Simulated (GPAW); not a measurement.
# Na K-edge XANES of NaHCO2 (C2/c), part 2 of 3

What does one-electron theory with a core hole give for the Na K edge of NaHCO2 (C2/c)?

GPAW 26.7.0; X-ray absorption from dipole matrix elements to empty bands, plane-wave PAW LDA.

So far. Step 2 (Ground state of the crystal): The mesh shows a gap of 4.76 eV, so the hole is first treated in a charged cell, without the excited electron. Step 3 (Spectrum without a core hole, Na atom 1): Main maxima below 24 eV (height): 0.4 eV (0.17), 4.8 eV (0.90) and 10.7 eV (1.84). A K edge sees empty p states on the absorber.

### Step 5. Spectrum with FCH, Na atom 1

The holes are 4.7 Å apart. In GPAW the data set carries the hole's charge, so charge=0 means a charged cell and charge=-1 a neutral one. The excited electron is left out and a uniform background balances the charge. After the field has converged, empty bands are computed with the density fixed and the dipole matrix elements are summed.

xas.py

```python
import numpy as np
from ase import Atoms
from ase.parallel import parprint, paropen
from gpaw import GPAW, PW, FermiDirac, Mixer, MixerDif, setup_paths
from gpaw.test import gen
setup_paths.insert(0, '.')
gen('Na', name='fch1s', xcname='LDA', corehole=(1, 0, 1), write_xml=True)
from gpaw.mpi import world
world.barrier()

atoms = Atoms('Na2O4C2H2',
    cell=[[3.151267, -3.453993, 0],
     [3.151267, 3.453993, 0],
     [-2.75556, 0, 5.592587]],
    scaled_positions=[[0.862528, 0.137472, 0.25],
     [0.137472, 0.862528, 0.75],
     [0.054496, 0.670375, 0.31969],
     [0.329625, 0.945504, 0.18031],
     [0.670375, 0.054496, 0.81969],
     [0.945504, 0.329625, 0.68031],
     [0.276578, 0.723422, 0.25],
     [0.723422, 0.276578, 0.75],
     [0.437704, 0.562296, 0.25],
     [0.562296, 0.437704, 0.75]],
    pbc=True)
atoms.calc = calc = GPAW(legacy_gpaw=True, mode=PW(500, force_complex_dtype=True), xc='LDA', setups={0: 'fch1s'},
    kpts={'size': (4, 4, 3), 'gamma': True}, occupations=FermiDirac(0.02),
    charge=0, mixer=Mixer(0.1, 5, 50), maxiter=150,
    convergence={'density': 0.0001, 'eigenstates': 1e-6}, txt='scf.txt')
energy = atoms.get_potential_energy() + calc.get_reference_energy()
ef = calc.get_fermi_level()
out = dict(energy=energy, fermi=ef, forces=atoms.get_forces().tolist())
parprint(f'all-electron energy {energy:.4f} eV, Fermi level {ef:.4f} eV')
ev = np.array([[calc.get_eigenvalues(k, s) for k in range(len(calc.get_ibz_k_points()))] for s in range(calc.get_number_of_spins())])
out['homo'], out['lumo'], out['counts'] = ev[ev < ef].max(), ev[ev > ef].min(), sorted(set((ev < ef).sum((0, 2)).tolist()))
out['filled'] = (ev[:, 0] < ef).sum(1).tolist()

from ase.units import Ha
from gpaw.xas import dipole_matrix_elements
nb = int(calc.get_number_of_electrons() / 2) + 75
top, nb = nb, nb + 8 + nb // 12
nscf = calc.fixed_density(kpts={'size': (5, 5, 4), 'gamma': True}, nbands=nb,
    convergence={'bands': top, 'eigenstates': 5e-3}, maxiter=60, txt='nscf.txt')
cell = atoms.cell.array
ops = [cell.T @ U.T @ np.linalg.inv(cell.T) for U in nscf.wfs.kd.symmetry.op_scc]
filled = [24]  # bands filled in the ground state, by spin
E = np.arange(-6, 34, 0.1)
fwhm = np.interp(E, [4, 25], [0.9, 3.5])
Y, X, zero, highest = 0, 0, 1e9, 1e9
for spin in range(nscf.get_number_of_spins()):
    wfs = nscf.wfs
    mine = wfs.bd.get_slice()  # this rank's bands
    A = dipole_matrix_elements(wfs.setups[0])
    eps = np.zeros((wfs.kd.nibzkpts, nb))
    d = np.zeros((3, A.shape[1], wfs.kd.nibzkpts, nb), complex)
    for kpt in wfs.kpt_u:
        if kpt.s == spin and 0 in kpt.P_ani:
            eps[kpt.k, mine] = kpt.eps_n * Ha
            d[:, :, kpt.k, mine] = (kpt.weight * wfs.nspins / 2) ** 0.5 * np.inner(A, kpt.P_ani[0])
    world.sum(eps)
    world.sum(d)
    T = np.einsum('amkn,bmkn->abkn', d, d.conj()).real
    T = sum(np.einsum('ai,ijkn,bj->abkn', R, T, R) for R in ops) / len(ops)
    empty = np.ones_like(eps, bool) & (np.arange(nb) >= filled[spin])
    zero, highest = min(zero, eps[empty].min()), min(highest, eps[:, top - 1].min())
    lines = [(eps, T, empty)] if spin == 0 else lines + [(eps, T, empty)]
for eps, T, empty in lines:
    f = np.einsum('aakn->akn', T).reshape(3, -1)
    x = eps.ravel() - zero
    w = np.interp(x, E, fwhm) / 2.35482
    g = np.exp(-0.5 * ((E[:, None] - x) / w) ** 2) / (w * (2 * np.pi) ** 0.5)
    Y = Y + (f * empty.ravel()) @ g.T
    X = X + (f * ~empty.ravel()) @ g.T
out.update(E=E.round(2).tolist(), xas=Y.tolist(), xes=X.tolist(), zero=zero, valid=highest - zero, nk=len(eps), nb=nb)
for i in range(0, len(E), 10):
    parprint(f'{E[i]:7.2f}', *(f'{v:10.3e}' for v in Y[:, i]))
import json
with paropen('out.json', 'w') as f:
    json.dump(out, f)
```

The run is started by

```
OMP_NUM_THREADS=1 mpirun -n 4 gpaw python xas.py
```

Numbers of over 12 decimals in the logs are rounded to 6 here.

The program printed:

```text
Input parameters:
  convergence: {density: 0.0001,
                eigenstates: 1e-06}
  kpts: {gamma: True,
         size: (4, 4, 3)}
  maxiter: 150
  mixer: {backend: pulay,
          beta: 0.1,
          method: separate,
          nmaxold: 5,
          weight: 50}
  mode: {ecut: 500.0,
         force_complex_dtype: True,
         name: pw}
  occupations: {fixmagmom: False,
                name: fermi-dirac,
                width: 0.02}
  setups: {0: fch1s}

Initialize ...

[... PAW data sets ...]

Reference energy: -17887.203875  # eV

Spin-paired calculation

[... convergence settings ...]
Symmetries present (total): 1
  [... symmetry matrices ...]

48 k-points: 4 x 4 x 3 Monkhorst-Pack grid + [1/8,1/8,0.000000]
26 k-points in the irreducible part of the Brillouin zone
       k-points in crystal coordinates                weights
   0:     0.00000000    0.00000000    0.00000000          1/48
   1:     0.00000000    0.00000000    0.33333333          2/48
   2:     0.00000000    0.25000000   -0.33333333          2/48
   3:     0.00000000    0.25000000    0.00000000          2/48
   4:     0.00000000    0.25000000    0.33333333          2/48
   5:     0.00000000    0.50000000    0.00000000          1/48
   6:     0.00000000    0.50000000    0.33333333          2/48
   7:     0.25000000   -0.25000000   -0.33333333          2/48
   8:     0.25000000   -0.25000000    0.00000000          2/48
   9:     0.25000000   -0.25000000    0.33333333          2/48
          ...
  25:     0.50000000    0.50000000    0.33333333          2/48

Wave functions: Plane wave expansion
  Cutoff energy: 500.000 eV
  Number of coefficients (min, max): 3072, 3118
  Pulay-stress correction: 0.000000 eV/Ang^3 (de/decut=0.000000)
  Using FFTW library
  Wavefunction extrapolation:
    Improved wavefunction reuse through dual PAW basis

Occupation numbers: Fermi-Dirac:
  width: 0.0200  # eV

Eigensolver
   Davidson(niter=2)

Densities:
  Coarse grid: 25*25*35 grid
  Fine grid: 50*50*70 grid
  Total Charge: 1.000000

Density mixing:
  Method: separate
  Backend: pulay
  Linear mixing parameter: 0.1
  old densities: 5
  Width of damping distribution: 1.1
  Damping of long wavelength oscillations: 50

[... Hamiltonian set-up ...]
Number of atoms: 10
Number of atomic orbitals: 40
Number of bands in calculation: 33
Number of valence electrons: 48
Bands to converge: occupied

... initialized

Initializing position-dependent things.

Density initialized from atomic densities
Creating initial wave functions:
  33 bands from LCAO basis set

             Na

           H
       O  C   O
            O   C  O
               H

             Na

Atomic positions and initial magnetic moments

Positions:
   0 Na     2.462377   -2.504338    1.398147    ( 0.0000,  0.0000,  0.0000)
   1 Na     1.084597    2.504338    4.194440    ( 0.0000,  0.0000,  0.0000)
   2 O      1.403337    2.127242    1.787894    ( 0.0000,  0.0000,  0.0000)
   3 O      3.521417    2.127242    1.008399    ( 0.0000,  0.0000,  0.0000)
   4 O      0.025557   -2.127242    4.584188    ( 0.0000,  0.0000,  0.0000)
   5 O      2.143637   -2.127242    3.804693    ( 0.0000,  0.0000,  0.0000)
   6 C      2.462377    1.543396    1.398147    ( 0.0000,  0.0000,  0.0000)
   7 C      1.084597   -1.543396    4.194440    ( 0.0000,  0.0000,  0.0000)
   8 H      2.462377    0.430340    1.398147    ( 0.0000,  0.0000,  0.0000)
   9 H      1.084597   -0.430340    4.194440    ( 0.0000,  0.0000,  0.0000)

Unit cell:
           periodic     x           y           z      points  spacing
  1. axis:    yes    3.151267   -3.453993    0.000000    25     0.1750
  2. axis:    yes    3.151267    3.453993    0.000000    25     0.1750
  3. axis:    yes   -2.755560    0.000000    5.592587    35     0.1598

  Lengths:   4.675527   4.675527   6.234592
  Angles:  107.330938 107.330938  95.248179

Effective grid spacing dv^(1/3) = 0.1772

iter:   1   -77.678620
iter:   2   -76.604225   -1.04  -0.97
iter:   3   -75.207500   -1.18  -1.05
iter:   4   -74.998402   -2.11  -1.33
iter:   5   -74.963488   -2.09  -1.56
iter:   6   -74.935106   -2.74  -2.12
iter:   7   -74.931075   -3.43  -2.35
iter:   8   -74.930900c  -4.16  -2.74
iter:   9   -74.929907c  -4.13  -2.84
iter:  10   -74.929868c  -5.64  -3.37
iter:  11   -74.929859c  -6.55c -3.57
iter:  12   -74.929852c  -5.94  -3.67
iter:  13   -74.929848c  -6.59c -3.74
iter:  14   -74.929847c  -6.61c -3.88
iter:  15   -74.929848c  -7.22c -3.97
iter:  16   -74.929848c  -7.78c -4.07c

Converged after 16 iterations.

Dipole moment: (0.468207, -1.573487, -0.950257) |e|*Ang

Energy contributions relative to reference atoms: (reference = -17887.203875)

Kinetic:        +29.618198
Potential:      -47.767940
External:        +0.000000
XC:             -56.875531
Entropy (-ST):   -0.000000
Local:           +0.095425
SIC:             +0.000000
--------------------------
Free energy:    -74.929848
Extrapolated:   -74.929848

Showing only first 2 kpts
 Kpt  Band  Eigenvalues  Occupancy
  0    22     -0.67537    2.00000
  0    23     -0.60326    2.00000
  0    24      4.25036    0.00000
  0    25      4.46394    0.00000

  1    22     -0.71400    2.00000
  1    23     -0.62384    2.00000
  1    24      4.29049    0.00000
[...]
Fermi level: 0.61963

Gap: 4.383 eV
Transition (v -> c):
  (s=0, k=24, n=23, [0.50, 0.50, 0.00]) -> (s=0, k=23, n=24, [0.50, 0.25, 0.33])
Direct/indirect transitions are different
Direct gap: 4.408 eV
Transition at: (s=0, k=24, n=23, [0.50, 0.50, 0.00])

Forces in eV/Ang:
  0 Na    0.00000    0.03506   -0.00000
  1 Na    0.00000    0.01793   -0.00000
  2 O     0.14816    0.27343   -0.66493
  3 O    -0.14816    0.27343    0.66473
  4 O     0.38371   -0.09253    0.83848
  5 O    -0.38371   -0.09253   -0.83831
  6 C    -0.00000   -0.13345    0.00000
  7 C     0.00000   -0.44217   -0.00000
  8 H     0.00000   -0.09481    0.00000
  9 H    -0.00000    0.26248   -0.00000
Scalar-relativistic atomic LDA calculation for Na (Sodium, Z=11)
Core hole in 1s state (1s occupation: 1.0)
450 radial gridpoints.
|------------------------------------------------|
|------------------------------------------------|
[... the atom generator's iteration count ...]

Energy contributions:
-------------------------
Kinetic:     +121.598735
XC:           -10.904363
Potential:   -232.518379
-------------------------
Total:       -121.824006

state      eigenvalue         ekin         rmax
-----------------------------------------------
1s^1.0 :   -41.898740    58.420191        0.092
2s^2.0 :    -3.051968     8.014323        0.573
2p^6.0 :    -2.078988     7.713186        0.480
3s^1.0 :    -0.412699     0.870779        2.410
3p^0.0 :    -0.267113     0.628259        2.891
-----------------------------------------------
(units: Bohr and Hartree)

Generating PAW setup
Kinetic energy of the core from tauc = 74.568592
Cutoffs:
rc(s)=2.270
rc(p)=2.300
rc(d)=2.340
rc(vbar)=2.330
rc(comp)=2.230
rc(nct)=2.340

Kinetic energy of the core states: 74.448837
Charge: 1.0
Core electrons: 3.0
Valence electrons: 7.0
Pseudo-core charge: 0.075315
Shape function alpha=2.011
Pseudo-electron charge 1.446913
state    eigenvalue         norm
--------------------------------
3s(1) :    -0.412699     1.033249
*s    :     0.587301
2p(6) :    -2.078988     0.056391
3p(0) :    -0.267113     0.997619
*d    :     0.000000
--------------------------------

Diagonalizing with gridspacing h=0.050

state   all-electron     PAW
-------------------------------
3s:      -0.412699    -0.412767
2p:      -2.078988    -2.079210
*d:                   -0.106617
*f:                   -0.023408
-------------------------------
all-electron energy -17962.1337 eV, Fermi level 0.6196 eV
[...]
31.00  5.331e-06  6.213e-06  6.524e-06
  32.00  5.787e-06  5.951e-06  6.669e-06
  33.00  6.039e-06  6.036e-06  6.900e-06
```

The job ended after 46 s (4 MPI ranks of Intel Xeon Platinum 8488C (Sapphire Rapids), shared host; peak memory 0.38 GiB).

The Na K spectrum, Na atom 1, full core hole (charged cell) (energy from the lowest empty level; intensity scaled to a mean of 1 over the first 20 eV; polarised curves are means over the symmetry-equivalent atoms):

```
E (eV)  isotropic  ε ∥ x  ε ∥ y  ε ∥ z
  -2.0       0.00   0.00   0.00   0.00
  -1.0       0.00   0.00   0.00   0.00
   0.0       0.20   0.08   0.23   0.30
   1.0       0.29   0.19   0.27   0.40
   2.0       0.48   0.49   0.76   0.20
   3.0       2.04   1.97   2.50   1.66
   4.0       2.18   3.03   1.35   2.16
   5.0       1.44   1.71   0.76   1.87
   6.0       1.16   0.84   1.35   1.29
   7.0       1.61   0.88   2.54   1.42
   8.0       1.79   1.54   2.39   1.43
   9.0       1.61   2.01   1.54   1.29
  10.0       1.32   1.34   1.19   1.44
  11.0       0.98   0.67   0.85   1.42
  12.0       0.80   0.63   0.64   1.13
  13.0       0.72   0.77   0.51   0.89
  14.0       0.66   0.81   0.41   0.76
  15.0       0.59   0.76   0.39   0.63
  16.0       0.53   0.66   0.37   0.54
  17.0       0.46   0.55   0.34   0.48
  18.0       0.43   0.53   0.33   0.43
  19.0       0.45   0.57   0.36   0.43
  20.0       0.47   0.57   0.41   0.43
  21.0       0.48   0.53   0.49   0.42
  22.0       0.48   0.50   0.56   0.39
  23.0       0.47   0.48   0.56   0.36
  24.0       0.46   0.47   0.55   0.36
  25.0       0.47   0.46   0.57   0.37
  26.0       0.48   0.44   0.61   0.39
  27.0       0.50   0.42   0.65   0.44
  28.0       0.52   0.39   0.67   0.49
  29.0       0.52   0.39   0.65   0.53
  30.0       0.52   0.42   0.59   0.55
  31.0       0.52   0.46   0.53   0.56
```

Main maxima below 24 eV (height): 0.6 eV (0.30), 3.6 eV (2.31) and 7.7 eV (1.81). 

The hole costs E(hole) − E(ground) = 1073.30 eV, and the lowest empty level of the hole cell on the spectrum's mesh lies at 4.10 eV, which puts the zero at 1077.39 eV. One term is added: -11.92 eV, since the hole is spin-paired here and a spin-polarised one costs that much less in the free atom (computed apart). The photon energy is then 1065.47 eV. The tabulated edge of the element is 1070.8 eV. The functional and the charged cell's background leave an error in such absolute values: in the free atom LDA prices this hole 5.9 eV below PBE (computed apart), and PBE is itself good to a few eV.

### Step 6. Spectrum with XCH, Na atom 1

The holes are 4.7 Å apart. In GPAW the data set carries the hole's charge, so charge=0 means a charged cell and charge=-1 a neutral one. The excited electron is kept in the cell, where it fills the lowest empty states and screens the hole. After the field has converged, empty bands are computed with the density fixed and the dipole matrix elements are summed.

Changed against the first core-hole run: core hole to XCH, with the smearing that suits a partly filled band.

Edit xas.py of step 5 so:

```diff
@@ -26,4 +26,4 @@
 atoms.calc = calc = GPAW(legacy_gpaw=True, mode=PW(500, force_complex_dtype=True), xc='LDA', setups={0: 'fch1s'},
-    kpts={'size': (4, 4, 3), 'gamma': True}, occupations=FermiDirac(0.02),
-    charge=0, mixer=Mixer(0.1, 5, 50), maxiter=150,
+    kpts={'size': (4, 4, 3), 'gamma': True}, occupations=FermiDirac(0.04),
+    charge=-1, mixer=Mixer(0.1, 5, 50), maxiter=150,
     convergence={'density': 0.0001, 'eigenstates': 1e-6}, txt='scf.txt')
```

The program printed:

```text
Input parameters:
  charge: -1
  convergence: {density: 0.0001,
                eigenstates: 1e-06}
  kpts: {gamma: True,
         size: (4, 4, 3)}
  maxiter: 150
  mixer: {backend: pulay,
          beta: 0.1,
          method: separate,
          nmaxold: 5,
          weight: 50}
  mode: {ecut: 500.0,
         force_complex_dtype: True,
         name: pw}
  occupations: {fixmagmom: False,
[...]
*d    :     0.000000
--------------------------------

Diagonalizing with gridspacing h=0.050

state   all-electron     PAW
-------------------------------
3s:      -0.412699    -0.412767
2p:      -2.078988    -2.079210
*d:                   -0.106617
*f:                   -0.023408
-------------------------------
all-electron energy -17957.9010 eV, Fermi level 4.3243 eV
[...]
32.00  5.837e-06  5.887e-06  6.768e-06
  33.00  6.016e-06  6.046e-06  6.984e-06
[key lines of the parts left out:]
Converged after 15 iterations.
Dipole moment: (0.292286, -1.451472, -0.593214) |e|*Ang
Free energy:    -70.716615
Fermi level: 4.32432
```

Wall time 46 s (4 MPI ranks); peak memory 0.39 GiB.

```
E (eV)  first run  this run
  -2.0       0.00      0.00
  -1.0       0.00      0.00
   0.0       0.20      0.24
   1.0       0.29      0.30
   2.0       0.48      0.71
   3.0       2.04      2.00
   4.0       2.18      1.97
   5.0       1.44      1.38
   6.0       1.16      1.16
   7.0       1.61      1.61
   8.0       1.79      1.79
   9.0       1.61      1.64
  10.0       1.32      1.32
  11.0       0.98      0.97
  12.0       0.80      0.83
  13.0       0.72      0.75
  14.0       0.66      0.68
  15.0       0.59      0.59
  16.0       0.53      0.51
  17.0       0.46      0.45
  18.0       0.43      0.44
  19.0       0.45      0.47
  20.0       0.47      0.48
  21.0       0.48      0.48
  22.0       0.48      0.48
  23.0       0.47      0.47
  24.0       0.46      0.46
  25.0       0.47      0.48
  26.0       0.48      0.50
  27.0       0.50      0.52
  28.0       0.52      0.53
  29.0       0.52      0.53
  30.0       0.52      0.52
  31.0       0.52      0.52
```

Against the first run the r.m.s. difference is 6 %. The highest intensity below 16 eV goes from 3.6 eV (2.31) to 3.4 eV (2.12).

The photon energy of the zero moves by +0.14 eV.

### Step 7. Spectrum with HCH, Na atom 1

The holes are 4.7 Å apart. The data set carries half a charge, which charge=0 leaves uncompensated but for the background. Half a hole is Slater's transition state, a compromise that weakens the attraction. After the field has converged, empty bands are computed with the density fixed and the dipole matrix elements are summed.

Changed against the first core-hole run: core hole from full to half.

Edit xas.py of step 6 so:

```diff
@@ -6,3 +6,3 @@
 setup_paths.insert(0, '.')
-gen('Na', name='fch1s', xcname='LDA', corehole=(1, 0, 1), write_xml=True)
+gen('Na', name='hch1s', xcname='LDA', corehole=(1, 0, 0.5), write_xml=True)
 from gpaw.mpi import world
@@ -25,5 +25,5 @@
     pbc=True)
-atoms.calc = calc = GPAW(legacy_gpaw=True, mode=PW(500, force_complex_dtype=True), xc='LDA', setups={0: 'fch1s'},
-    kpts={'size': (4, 4, 3), 'gamma': True}, occupations=FermiDirac(0.04),
-    charge=-1, mixer=Mixer(0.1, 5, 50), maxiter=150,
+atoms.calc = calc = GPAW(legacy_gpaw=True, mode=PW(500, force_complex_dtype=True), xc='LDA', setups={0: 'hch1s'},
+    kpts={'size': (4, 4, 3), 'gamma': True}, occupations=FermiDirac(0.02),
+    charge=0, mixer=Mixer(0.1, 5, 50), maxiter=150,
     convergence={'density': 0.0001, 'eigenstates': 1e-6}, txt='scf.txt')
```

The program printed:

```text
Input parameters:
  convergence: {density: 0.0001,
                eigenstates: 1e-06}
  kpts: {gamma: True,
         size: (4, 4, 3)}
  maxiter: 150
  mixer: {backend: pulay,
          beta: 0.1,
          method: separate,
          nmaxold: 5,
          weight: 50}
  mode: {ecut: 500.0,
         force_complex_dtype: True,
         name: pw}
  occupations: {fixmagmom: False,
                name: fermi-dirac,
[...]
*d    :     0.000000
--------------------------------

Diagonalizing with gridspacing h=0.050

state   all-electron     PAW
-------------------------------
3s:      -0.241617    -0.241654
2p:      -1.532724    -1.532972
*d:                   -0.027516
*f:                    0.022670
-------------------------------
all-electron energy -18511.9878 eV, Fermi level 0.1383 eV
[...]
32.00  6.087e-06  6.759e-06  6.945e-06
  33.00  6.666e-06  6.575e-06  7.238e-06
[key lines of the parts left out:]
Converged after 15 iterations.
Dipole moment: (0.246386, -0.770490, -0.500055) |e|*Ang
Free energy:    -68.895313
Fermi level: 0.13830
```

Wall time 45 s (4 MPI ranks); peak memory 0.39 GiB; 3 min of CPU time.

```
E (eV)  first run  this run
  -2.0       0.00      0.00
  -1.0       0.00      0.00
   0.0       0.20      0.13
   1.0       0.29      0.13
   2.0       0.48      0.28
   3.0       2.04      0.76
   4.0       2.18      1.28
   5.0       1.44      1.28
   6.0       1.16      1.16
   7.0       1.61      1.21
   8.0       1.79      1.57
   9.0       1.61      1.82
  10.0       1.32      1.85
  11.0       0.98      1.56
  12.0       0.80      1.25
  13.0       0.72      1.09
  14.0       0.66      0.98
  15.0       0.59      0.85
  16.0       0.53      0.74
  17.0       0.46      0.64
  18.0       0.43      0.56
  19.0       0.45      0.55
  20.0       0.47      0.55
  21.0       0.48      0.55
  22.0       0.48      0.54
  23.0       0.47      0.52
  24.0       0.46      0.50
  25.0       0.47      0.50
  26.0       0.48      0.53
  27.0       0.50      0.57
  28.0       0.52      0.58
  29.0       0.52      0.59
  30.0       0.52      0.58
  31.0       0.52      0.56
```

Against the first run the r.m.s. difference is 38 %. Another feature, at 9.7 eV (1.86), becomes the highest below 16 eV; the one at 3.6 eV (2.31) is now at 4.5 eV (1.35).

(Continued in part 3 of 3.)

[Banner, clock and machine lines of the logs are left out without a mark of their own.]

[Logs are printed without paths, hosts, clocks, repeated set-up lines and the standing remarks that a program may print on its own settings, such as how far it seeks lower states.]

[Hosts, paths, dates, database ids (printed as entryN), source tags and the programs' standing remarks are cut or masked in the printed files.]

[Lists of maxima count a maximum above −3 eV only where it reaches 4 % of the highest in the window and stands out from its surroundings by 2 % of it (1.5 % where it reaches 55 %); shoulders and weaker maxima are passed over, and of the rest the first, up to two pre-edge ones and the few strongest are named.]
